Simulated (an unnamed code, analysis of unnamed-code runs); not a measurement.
**Spin states of V_Li (site 2) in Li9S3N (Pm-3m)**

Aim: which arrangement of moments on the neighbours of V_Li (site 2) in Li9S3N (Pm-3m) lies lowest at charge 0? Model: a cell of 104 host atoms with 1 Li taken out, one relaxed structure.

Main program and level: unnamed code; plane-wave PAW DFT, PBEsol; single point of a defect supercell from a chosen pattern of moments, total moment held.

## (1) Set-up

The cell holds 103 atoms: 71 Li, 24 S and 8 N. Its edges and angles: a = 10.909 Å, b = 10.909 Å, c = 10.909 Å, α = 90.0°, β = 90.0°, γ = 90.0°. It derives from Li9S3N (space group Pm-3m). Nearest the centre at fractional (0.750, 0.750, 0.750): Li97 at 2.53 Å, Li95 at 2.53 Å, Li96 at 2.53 Å, Li93 at 2.54 Å, Li94 at 2.54 Å, Li98 at 2.54 Å, Li92 at 2.54 Å, Li99 at 2.54 Å.

The cell's shortest repeat is 10.9 Å.

## (2) The first start

Dangling bonds can carry their moments parallel or opposed, and an SCF tends to stay where it starts, so several patterns are tried without symmetry.

Starting moments of +1, −1 or 0 μB sit on Li97, Li95, Li96 and Li93; their sum is held.

File signs.q0_M1.pbesol.0/input.yaml:

```yaml
crystal:
  lattice:
    - [10.90945604, 0.0, 0.0]
    - [0.0, 10.90945604, 0.0]
    - [0.0, 0.0, 10.90945604]
  atoms:
    - { symbol: Li, position: [0.39129014565, 0.1083836357, 0.39185697961] }
    - { symbol: Li, position: [0.10836591454, 0.10835317637, 0.10894353077] }
    - { symbol: Li, position: [0.39124906886, 0.39124959269, 0.3918596378] }
    - { symbol: Li, position: [0.10836446139, 0.39125083975, 0.10897679046] }
    - { symbol: Li, position: [0.39129707733, 0.1083637581, 0.10896011845] }
    - { symbol: Li, position: [0.39124688472, 0.39126973987, 0.10897060024] }
    - { symbol: Li, position: [0.24980027665, 0.24974821216, 0.25038825882] }
    - { symbol: Li, position: [0.10839400762, 0.39125769515, 0.39185396573] }
    - { symbol: Li, position: [0.10837260249, 0.10836248421, 0.3918918741] }
    - { symbol: S, position: [0.24982457717, 0.24978603089, 0.00113369975] }
    - { symbol: S, position: [0.00055802261, 0.24978919513, 0.25040486868] }
    - { symbol: S, position: [0.24982282551, 0.00055309934, 0.25041047256] }
    - { symbol: "N", position: [-0.00047399529, -0.00051817767, 9.098806e-05] }
    - { symbol: Li, position: [0.39105702191, 0.10854086975, 0.89110976978] }
    - { symbol: Li, position: [0.10859077944, 0.10854700942, 0.60972673031] }
    - { symbol: Li, position: [0.3910520603, 0.39100382676, 0.89112606437] }
    - { symbol: Li, position: [0.10856364705, 0.39103740876, 0.60970620974] }
    - { symbol: Li, position: [0.39105350658, 0.10853417279, 0.60971212096] }
    - { symbol: Li, position: [0.39104946905, 0.39103571464, 0.60969790407] }
    - { symbol: Li, position: [0.24983193002, 0.2498102335, 0.75039100672] }
    - { symbol: Li, position: [0.10860517688, 0.3910331807, 0.89113450152] }
    - { symbol: Li, position: [0.10861653211, 0.10854277634, 0.89110089195] }
    - { symbol: S, position: [0.24981752264, 0.24979775258, 0.49969990556] }
    - { symbol: S, position: [0.00146105912, 0.24980701491, 0.75041427163] }
    - { symbol: S, position: [0.24984038395, 0.00139754942, 0.75041146187] }
    - { symbol: "N", position: [-0.00047832242, -0.00051313902, 0.50072014851] }
    - { symbol: Li, position: [0.39106701789, 0.60909008014, 0.39163279203] }
    - { symbol: Li, position: [0.10859247702, 0.6090964762, 0.10914927255] }
    - { symbol: Li, position: [0.39104531384, 0.89053091754, 0.39163480191] }
    - { symbol: Li, position: [0.10861222282, 0.89050659704, 0.10918309441] }
    - { symbol: Li, position: [0.39106360887, 0.60910359589, 0.10917858434] }
    - { symbol: Li, position: [0.39104001792, 0.89052895188, 0.10921013724] }
    - { symbol: Li, position: [0.24981400925, 0.74974649855, 0.25042007706] }
    - { symbol: Li, position: [0.10860333646, 0.89053812174, 0.39161330877] }
    - { symbol: Li, position: [0.10857032781, 0.60909149658, 0.39162475874] }
    - { symbol: S, position: [0.24982970547, 0.7497997206, 0.0020458262] }
    - { symbol: S, position: [0.00146550706, 0.74979946809, 0.2503931762] }
    - { symbol: S, position: [0.24981311117, 0.499082257, 0.25040483135] }
    - { symbol: "N", position: [-0.00047728439, 0.50010741823, 0.00010091652] }
    - { symbol: Li, position: [0.39270547102, 0.60879779408, 0.89138918103] }
    - { symbol: Li, position: [0.1069346952, 0.60882286763, 0.60940010823] }
    - { symbol: Li, position: [0.39274104251, 0.89076158601, 0.89142963337] }
    - { symbol: Li, position: [0.1069519491, 0.89077325272, 0.60939463657] }
    - { symbol: Li, position: [0.39271392537, 0.6088152113, 0.60942164719] }
    - { symbol: Li, position: [0.39275420859, 0.89076368065, 0.60941694697] }
    - { symbol: Li, position: [0.24983188661, 0.74982520401, 0.75041208043] }
    - { symbol: Li, position: [0.10692837887, 0.89077256186, 0.89139468616] }
    - { symbol: Li, position: [0.10691172921, 0.60880296504, 0.89137512101] }
    - { symbol: S, position: [0.24983003841, 0.74980314404, 0.49875976612] }
    - { symbol: S, position: [0.0083896088, 0.74980385054, 0.75039258267] }
    - { symbol: S, position: [0.24981670106, 0.49817308717, 0.75040607115] }
    - { symbol: "N", position: [-0.00048703695, 0.50011670771, 0.50070275771] }
    - { symbol: Li, position: [0.89054781248, 0.10854790123, 0.39161516424] }
    - { symbol: Li, position: [0.6091293456, 0.10855382348, 0.10919785862] }
    - { symbol: Li, position: [0.89056005455, 0.39103464968, 0.39162174086] }
    - { symbol: Li, position: [0.60908935724, 0.3910104758, 0.10918496306] }
    - { symbol: Li, position: [0.89052224247, 0.10854238023, 0.10918926575] }
    - { symbol: Li, position: [0.8905322195, 0.3910200507, 0.10917275404] }
    - { symbol: Li, position: [0.74981977464, 0.24982859488, 0.25043829438] }
    - { symbol: Li, position: [0.60909092472, 0.39104511939, 0.39162808376] }
    - { symbol: Li, position: [0.60912662651, 0.10854788422, 0.39163560599] }
    - { symbol: S, position: [0.74982603802, 0.2497975722, 0.00205347144] }
    - { symbol: S, position: [0.49908685608, 0.24980078772, 0.25041248259] }
    - { symbol: S, position: [0.74983037294, 0.00140627541, 0.2504021072] }
    - { symbol: "N", position: [0.50013728527, -0.00051120454, 0.0001101696] }
    - { symbol: Li, position: [0.89083794751, 0.1069256124, 0.89139917503] }
    - { symbol: Li, position: [0.60883737149, 0.1069265182, 0.60941081844] }
    - { symbol: Li, position: [0.89082511128, 0.39270764724, 0.8913935218] }
    - { symbol: Li, position: [0.6088263804, 0.39269240647, 0.60941770046] }
    - { symbol: Li, position: [0.89081829335, 0.10694539612, 0.60939498163] }
    - { symbol: Li, position: [0.89079292886, 0.39271288647, 0.6094031427] }
    - { symbol: Li, position: [0.74983505821, 0.24981085354, 0.75044089655] }
    - { symbol: Li, position: [0.6088291612, 0.39270513062, 0.89139572564] }
    - { symbol: Li, position: [0.60883238434, 0.10691554093, 0.89142078561] }
    - { symbol: S, position: [0.74982513212, 0.2498095638, 0.49874896505] }
    - { symbol: S, position: [0.49818647469, 0.24979544692, 0.75040922151] }
    - { symbol: S, position: [0.749833061, 0.00839278332, 0.75040331142] }
    - { symbol: "N", position: [0.50013951133, -0.00050358437, 0.50071088607] }
    - { symbol: Li, position: [0.8907999045, 0.60881858413, 0.39329388876] }
    - { symbol: Li, position: [0.60884314734, 0.60880003968, 0.10752190791] }
    - { symbol: Li, position: [0.89083601281, 0.89077983714, 0.39329289711] }
    - { symbol: Li, position: [0.60882073775, 0.89076869037, 0.10750777653] }
    - { symbol: Li, position: [0.8908165632, 0.60879385108, 0.10752323864] }
    - { symbol: Li, position: [0.89083365514, 0.89077168209, 0.10750424422] }
    - { symbol: Li, position: [0.74981945797, 0.74985560052, 0.25040453277] }
    - { symbol: Li, position: [0.6088239457, 0.89078102926, 0.39329698412] }
    - { symbol: Li, position: [0.60883863345, 0.60881664414, 0.39329424497] }
    - { symbol: S, position: [0.74982377644, 0.74979903202, 0.00897747112] }
    - { symbol: S, position: [0.49818754519, 0.74980524165, 0.25040950099] }
    - { symbol: S, position: [0.74982374793, 0.49816123687, 0.25040022755] }
    - { symbol: "N", position: [0.50011932087, 0.50010325735, 0.00010551927] }
    - { symbol: Li, position: [0.88408208205, 0.61554744547, 0.8846774265] }
    - { symbol: Li, position: [0.61554236981, 0.61552100355, 0.61612101845], spin: -1.0 }
    - { symbol: Li, position: [0.88409752875, 0.88407754476, 0.88466102748] }
    - { symbol: Li, position: [0.615585179, 0.8840817197, 0.61614432676], spin: 0.0 }
    - { symbol: Li, position: [0.88410375311, 0.61554067081, 0.61613141914], spin: 1.0 }
    - { symbol: Li, position: [0.88414930595, 0.8841312536, 0.61610227186], spin: 1.0 }
    - { symbol: Li, position: [0.61556990103, 0.88408509909, 0.8846671976] }
    - { symbol: Li, position: [0.61553734389, 0.61553022666, 0.88468492476] }
    - { symbol: S, position: [0.74983052454, 0.74980826421, 0.49183270134] }
    - { symbol: S, position: [0.49126270719, 0.74979238807, 0.75040763819] }
    - { symbol: S, position: [0.74981883722, 0.49122619841, 0.75040413295] }
    - { symbol: "N", position: [0.5001265037, 0.50011564774, 0.50071202692] }
  host:
    repeats: [2, 2, 2]
    atoms:
      - { symbol: Li, position: [0.78303726, 0.21696274, 0.78303726] }
      - { symbol: Li, position: [0.21696274, 0.21696274, 0.21696274] }
      # ... 11 more atoms of the perfect host
  symmetry: { detect: false }
basis:
  ecutwfc: 420
  xc_grid: 2
hamiltonian:
  xc: pbesol
kpoints:
  mp_grid: { grid: [1, 1, 1] }
magnetization:
  spin_polarized: true
  initial_magnetization: 1
  spin_locking: { lock_magnetization: hard }
scf:
  occupations: { method: fermi_dirac, width: 0.01 }
  max_iter: 100
  lower_state_search: "off"
output:
  forces: true
```

Started as:

```bash
$ dft run input.yaml --threads 4 --pin off --max-ram 7536MiB --backend cpu --events-out ev --progress --plain --runs-dir out
```

Numbers of over 12 decimals in the logs are rounded to 6 here.

Output:

```text
[... repeated set-up lines and file paths are left out, and long positions are rounded to six places ...]
Engine: dft, aarch64-unknown-linux-gnu
Pseudopotentials: kind: paw
Pseudopotential: Li, paw, valence charge 3, recommended cutoff 420 eV (normal), Li.paw
Pseudopotential: S, paw, valence charge 6, recommended cutoff 420 eV (normal), S.paw
Pseudopotential: N, paw, valence charge 5, recommended cutoff 420 eV (normal), N.paw
Functional definition: PBEsol
  exchange = pbesol_x
  correlation = pbesol_c
Crystal: 103 atoms, lattice volume = 1298.402 Å³
Basis set: ecut = 420 eV, 25413 PW (Γ), exchange–correlation on 150×150×150 points (8 copies of the dense FFT grid, shifted against one another)
Bands: 302, of which v1, the nominal top of the filled ones, is band 199 counted from 1 (198 counted from 0)
Symmetry: 1 space group operations
k-points: 1
Non-local potential: Li, projectors of the file, l = 0: 3, l = 1: 2, l = 2: 1
Non-local potential: S, projectors of the file, l = 0: 2, l = 1: 2, l = 2: 2
Non-local potential: N, projectors of the file, l = 0: 2, l = 1: 2, l = 2: 1
PAW form: soft (Blöchl's): semilocal exchange-correlation on the pseudo side does not see the compensation charge
PAW frozen core: S, regenerated for the run's functional, and the local potential with it (the file was generated under x = pbe(κ = 0.804, μ = 0.219515), c = pbe(β = 0.066725))
PAW frozen core: N, regenerated for the run's functional, and the local potential with it (the file was generated under x = pbe(κ = 0.804, μ = 0.219515), c = pbe(β = 0.066725))
PAW one-centre angular grid: Li, 110 points (default); XC on 64 Gauss nodes
PAW one-centre angular grid: S, 110 points (default); XC on 64 Gauss nodes
PAW one-centre angular grid: N, 110 points (default); XC on 64 Gauss nodes
Initial density: superposition of atomic densities (chi_scale 0.1, normalization cell, long waves kept (reshape's long-wave potential 0.04 eV rms))
Starting moments: Σ|m| = 3 μB on 3 of 103 sites
Initial wavefunctions: pseudopotential atomic-orbital guess
Functional: x = pbesol(κ = 0.804, μ = 0.123457), c = pbesol(β = 0.046)
SCF iter   1: F=—  HF=-38797.040641 eV  |F-HF|=—  |Δ(HF+E_count)|=         —  Δρ=2.97e-2 (↑2.89e-2 ↓2.97e-2)  dr2=4.68e1  dr2_m=5.47e0  M=1.000 μB ∫|m|=1.102 μB  β_m=0.30  ethr=3.10e-3  ⟨swp⟩=7.0  Hψ=2911  notcnv=0  defer=108
preconditioner: auto → Resta (q_TF=auto, 2.239 Å⁻¹)  ε∞=3.4  [insulator: Δε(μ)=2.751 eV  Ē_g=10.596 eV  σ=0.010 eV  W_gap=0.68  n_scr=250 (ndim 8)  ℏωp=16.5 eV  f_vac=0.000  D(μ)=72.18/eV (n_scr^D=738)  ε∞_Penn≈3.4]
spin=Collinear: Resta preconditioning applied to the charge; magnetization (m = ρ↑ − ρ↓) channel mixes plain (no charge-response kernel on spin).
SCF iter   2: F=—  HF=-38789.207418 eV  |F-HF|=—  |Δ(HF+E_count)|=    7.83e0  Δρ=1.96e-2 (↑1.90e-2 ↓1.96e-2)  dr2=1.33e1  dr2_m=2.73e0  M=1.000 μB ∫|m|=1.076 μB  β_m=0.30  ethr=3.10e-3  ⟨swp⟩=2.0  Hψ=969  notcnv=0  defer=188
SCF iter   3: F=—  HF=-38787.029401 eV  |F-HF|=—  |Δ(HF+E_count)|=    2.18e0  Δρ=1.40e-2 (↑1.32e-2 ↓1.40e-2)  dr2=3.74e0  dr2_m=1.37e0  M=1.000 μB ∫|m|=1.069 μB  β_m=0.30  ethr=3.10e-3  ⟨swp⟩=3.0  Hψ=488  notcnv=0  defer=188
SCF iter   4: F=—  HF=-38786.426182 eV  |F-HF|=—  |Δ(HF+E_count)|=   6.03e-1  Δρ=8.11e-3 (↑8.11e-3 ↓7.80e-3)  dr2=4.46e-1  dr2_m=6.90e-1  M=1.000 μB ∫|m|=1.065 μB  β_m=0.30  ethr=9.43e-4  ⟨swp⟩=2.0  Hψ=912  notcnv=0  defer=198
SCF iter   5: F=—  HF=-38786.576022 eV  |F-HF|=—  |Δ(HF+E_count)|=   1.50e-1  Δρ=5.74e-3 (↑5.52e-3 ↓5.74e-3)  dr2=2.07e-1  dr2_m=3.48e-1  M=1.000 μB ∫|m|=1.066 μB  β_m=0.30  ethr=1.12e-4  ⟨swp⟩=2.0  Hψ=798  notcnv=0  defer=198
SCF iter   6: F=—  HF=-38786.627948 eV  |F-HF|=—  |Δ(HF+E_count)|=   5.19e-2  Δρ=3.90e-3 (↑3.90e-3 ↓3.83e-3)  dr2=1.47e-2  dr2_m=1.74e-1  M=1.000 μB ∫|m|=1.062 μB  β_m=0.30  ethr=5.23e-5  ⟨swp⟩=2.0  Hψ=1088  notcnv=0  defer=198
Mixer restart at iter 6: flushing history
spin-set hold released at iteration 6 (site moments contracting): the magnetisation degrees of freedom join the quasi-Newton model from the next iteration; the mixer history was flushed
SCF iter   7: F=—  HF=-38786.670755 eV  |F-HF|=—  |Δ(HF+E_count)|=   4.28e-2  Δρ=2.74e-3 (↑2.74e-3 ↓2.74e-3)  dr2=1.11e-2  dr2_m=8.76e-2  M=1.000 μB ∫|m|=1.064 μB  β_m=0.65  ethr=3.71e-6  ⟨swp⟩=2.0  Hψ=798  notcnv=0  defer=198
SCF iter   8: F=—  HF=-38786.801040 eV  |F-HF|=—  |Δ(HF+E_count)|=   1.30e-1  Δρ=4.13e-3 (↑1.39e-3 ↓4.13e-3)  dr2=8.14e-1  dr2_m=2.68e-2  M=1.000 μB ∫|m|=1.125 μB  β_m=0.43  ethr=2.79e-6  ⟨swp⟩=3.0  Hψ=848  notcnv=0  defer=198  recentre
SCF iter   9: F=—  HF=-38786.717823 eV  |F-HF|=—  |Δ(HF+E_count)|=   8.32e-2  Δρ=4.05e-4 (↑1.93e-4 ↓4.05e-4)  dr2=8.07e-3  dr2_m=5.28e-4  M=1.000 μB ∫|m|=1.080 μB  β_m=0.44  ethr=2.79e-6  ⟨swp⟩=3.0  Hψ=659  notcnv=0  defer=198
SCF iter  10: F=—  HF=-38786.717496 eV  |F-HF|=—  |Δ(HF+E_count)|=   3.27e-4  Δρ=1.01e-4 (↑9.62e-5 ↓1.01e-4)  dr2=2.88e-4  dr2_m=8.07e-5  M=1.000 μB ∫|m|=1.083 μB  β_m=0.70  ethr=2.03e-6  ⟨swp⟩=1.0  Hψ=696  notcnv=0  defer=198
SCF iter  11: F=—  HF=-38786.717766 eV  |F-HF|=—  |Δ(HF+E_count)|=   2.70e-4  Δρ=1.27e-4 (↑6.05e-5 ↓1.27e-4)  dr2=7.55e-4  dr2_m=3.33e-5  M=1.000 μB ∫|m|=1.090 μB  β_m=0.70  ethr=7.26e-8  ⟨swp⟩=2.0  Hψ=614  notcnv=0  defer=198
SCF iter  12: F=—  HF=-38786.717732 eV  |F-HF|=—  |Δ(HF+E_count)|=   3.37e-5  Δρ=3.63e-5 (↑3.21e-5 ↓3.63e-5)  dr2=8.39e-5  dr2_m=4.65e-6  M=1.000 μB ∫|m|=1.094 μB  β_m=0.66  ethr=7.26e-8  ⟨swp⟩=2.0  Hψ=614  notcnv=0  defer=198
SCF iter  13: F=—  HF=-38786.716798 eV  |F-HF|=—  |Δ(HF+E_count)|=   9.34e-4  Δρ=1.81e-5 (↑7.81e-6 ↓1.81e-5)  dr2=1.48e-5  dr2_m=6.07e-7  M=1.000 μB ∫|m|=1.096 μB  β_m=0.59  ethr=2.11e-8  ⟨swp⟩=2.0  Hψ=611  notcnv=0  defer=198
SCF iter  14: F=—  HF=-38786.716798 eV  |F-HF|=—  |Δ(HF+E_count)|=   3.08e-7  Δρ=1.03e-5 (↑5.05e-6 ↓1.03e-5)  dr2=5.26e-6  dr2_m=1.40e-7  M=1.000 μB ∫|m|=1.096 μB  β_m=0.49  ethr=3.72e-9  ⟨swp⟩=2.0  Hψ=614  notcnv=0  defer=198
SCF iter  15: F=—  HF=-38786.716797 eV  |F-HF|=—  |Δ(HF+E_count)|=   4.11e-7  Δρ=3.54e-6 (↑1.78e-6 ↓3.54e-6)  dr2=5.44e-7  dr2_m=3.75e-8  M=1.000 μB ∫|m|=1.096 μB  β_m=0.65  ethr=1.33e-9  ⟨swp⟩=2.0  Hψ=532  notcnv=0  defer=198
SCF iter  16: F=-38786.716797 eV  HF=-38786.716797 eV  |F-HF|=2.30e-8  |Δ(HF+E_count)|=   3.00e-8  Δρ=8.78e-7 (↑5.34e-7 ↓8.78e-7)  dr2=3.77e-8  dr2_m=1.88e-9  M=1.000 μB ∫|m|=1.096 μB  ethr=2.52e-11  ⟨swp⟩=2.0  Hψ=1394  notcnv=0
SCF 1 converged in 16 iterations: F = -38786.716797 eV  dr2 = 3.77e-8
[...]
SCF converged after 16 iterations
Stability checked in part: among states of this total moment the steps that led to this state did not find it unstable. No probe was made; neither looks for a lower state of another moment (fixed_total_moment; see scf.lower_state_search)
Magnetization: 1.0000 μB (199.0000 up, 198.0000 down)
Absolute magnetization: 1.0961 μB (∫|ρ↑−ρ↓|, with the PAW one-centre terms)
Spin contamination: 0.0011 ħ² per cell (⟨S²⟩ above its minimum at these occupations)
Per-site moments (μB) at R_I (Å): [(0.000424165, 0.848535), (0.000422524, 0.848466), (0.000419641, 0.848549), [... 100 left out ...]
Free energy (F): -38786.716797 eV
Harris-Foulkes:  -38786.716797 eV  (|F-HF|=2.30e-8)
Internal energy: -38786.697702 eV  (E = F + TS)
E sigma→0 (E₀):  -38786.707249 eV
Entropy (-TS):   -0.019096 eV (-0.185 meV/atom)
Fermi energy:    3.614869 (↑ 4.776274, ↓ 3.614869) eV
--- Per-component energies (eV) ---
  E_band       = -5891.794347
  E_kinetic    = 5229.925457
  E_local      = -12698.088452  (includes V_loc(G=0)·N_el)
  E_nonlocal   = -1301.885652
  E_hartree    = 3865.160747
  E_xc         = -3588.408501
  E_vxc        = -3751.845281  (∫ρ·V_xc dr)
  E_paw        = -16390.888603  (= ΣΔE_a)
  E_vpaw       = -1100.223128  (= ΣTr[D̂ρ^β])
  E_aug_tail   = 0.001900  (compensation charges beyond the density's cutoff)
  E_ewald      = -13904.226171
  E_core_change = 1.711574  (= ΣΔE_core)
  E_smearing   = -0.019096  (= −TS)
  E_closure    = 0.000000  (closes the sum)
  Σ components = -38786.716797   (vs F -38786.716797, Δ=0.00e0)
--- Forces (eV/Å), atoms counted from 1 ---
  atom   1  Li    -0.00072016     0.00003900    -0.00003353
  atom   2  Li     0.00049949     0.00034934     0.00044681
  [... 47 atoms left out ...]
  atom  50  S      0.00143226     0.00005297     0.00022949
  [... 41 atoms left out ...]
  atom  92  Li    -0.00067012     0.00049038    -0.00077870
  atom  93  Li     0.00105107     0.00101887     0.00092019
  atom  94  Li    -0.00087407    -0.00055202    -0.00060275
  atom  95  Li     0.00070682    -0.00080869     0.00055151
  atom  96  Li    -0.00107015     0.00085835     0.00077316
  atom  97  Li    -0.00178923    -0.00153639     0.00134949
  atom  98  Li     0.00069549    -0.00080487    -0.00059422
  atom  99  Li     0.00090457     0.00073240    -0.00075085
  atom 100  S      0.00000930     0.00004971    -0.00108676
  [... 3 atoms left out ...]
  max |Σ_I F_I| component: 5.25e-6 eV/Å
```

Wall time 23 s (4 threads of Arm Neoverse V2, shared host); peak memory 2.3 GiB.

Reading the cycles: dr2 is the Hartree energy of the density residual (eV), the measure of convergence; HF is the Harris–Foulkes estimate of the energy, which meets the free energy F at convergence.

## (3) All starts

The runs differ in the starting moments and the total held.

```
functional     start  total (μB)  E = F + TS over the lowest (eV)  Li97  Li95  Li96  Li93  ∫|m| (μB)
    PBEsol  1 0 1 -1           1                            0.000  0.00  0.00  0.00  0.00       1.10
    PBEsol   1 1 1 0           3                            2.403  0.00  0.00  0.00  0.00       3.02
    PBEsol   0 1 1 1           3                            2.403  0.00  0.00  0.00  0.00       3.02
    PBEsol  -1 0 1 1           1                            0.000  0.00  0.00  0.00  0.00       1.10
    PBEsol   0 0 1 0           1                            0.000  0.00  0.00  0.00  0.00       1.10
    PBEsol   1 0 0 0           1                            0.000  0.00  0.00  0.00  0.00       1.10
```

## (4) Summary of results

```yaml
lowest_total_moment_pbesol: 1 μB
next_total_moment_pbesol: 3 μB, 2.403 eV higher
```

**Reading.** Under PBEsol the 6 starts end in 2 distinct energies; a total of 1 μB lies lowest, 2.403 eV under 3 μB. In the lowest state the spheres of these neighbours hold 0.00 of the 1 μB, so most of the spin lies outside them or farther off. All runs stand on the structure relaxed at a total moment of 1 μB, which favours that state; relaxing each could change the order of states within some tenths of an eV. The smearing term reaches 33 meV, since levels at the Fermi energy are partly filled, so differences of that size aren't settled. What this leaves open: sampling at the zone centre alone can move energies of charged and open-shell states by tenths of an eV or more in cells of this size; PBEsol makes the gap too small and tends to spread out bound carriers.

[Logs are printed without paths, hosts, clocks, repeated set-up lines and the standing remarks that a program may print on its own settings, such as how far it seeks lower states.]

[Hosts, paths, dates, database ids (printed as entryN), source tags and the programs' standing remarks are cut or masked in the printed files.]

[For some hosts the program warned that the k-mesh of the response run may be too coarse for force constants and the static dielectric constant; such warnings are not shown here.]
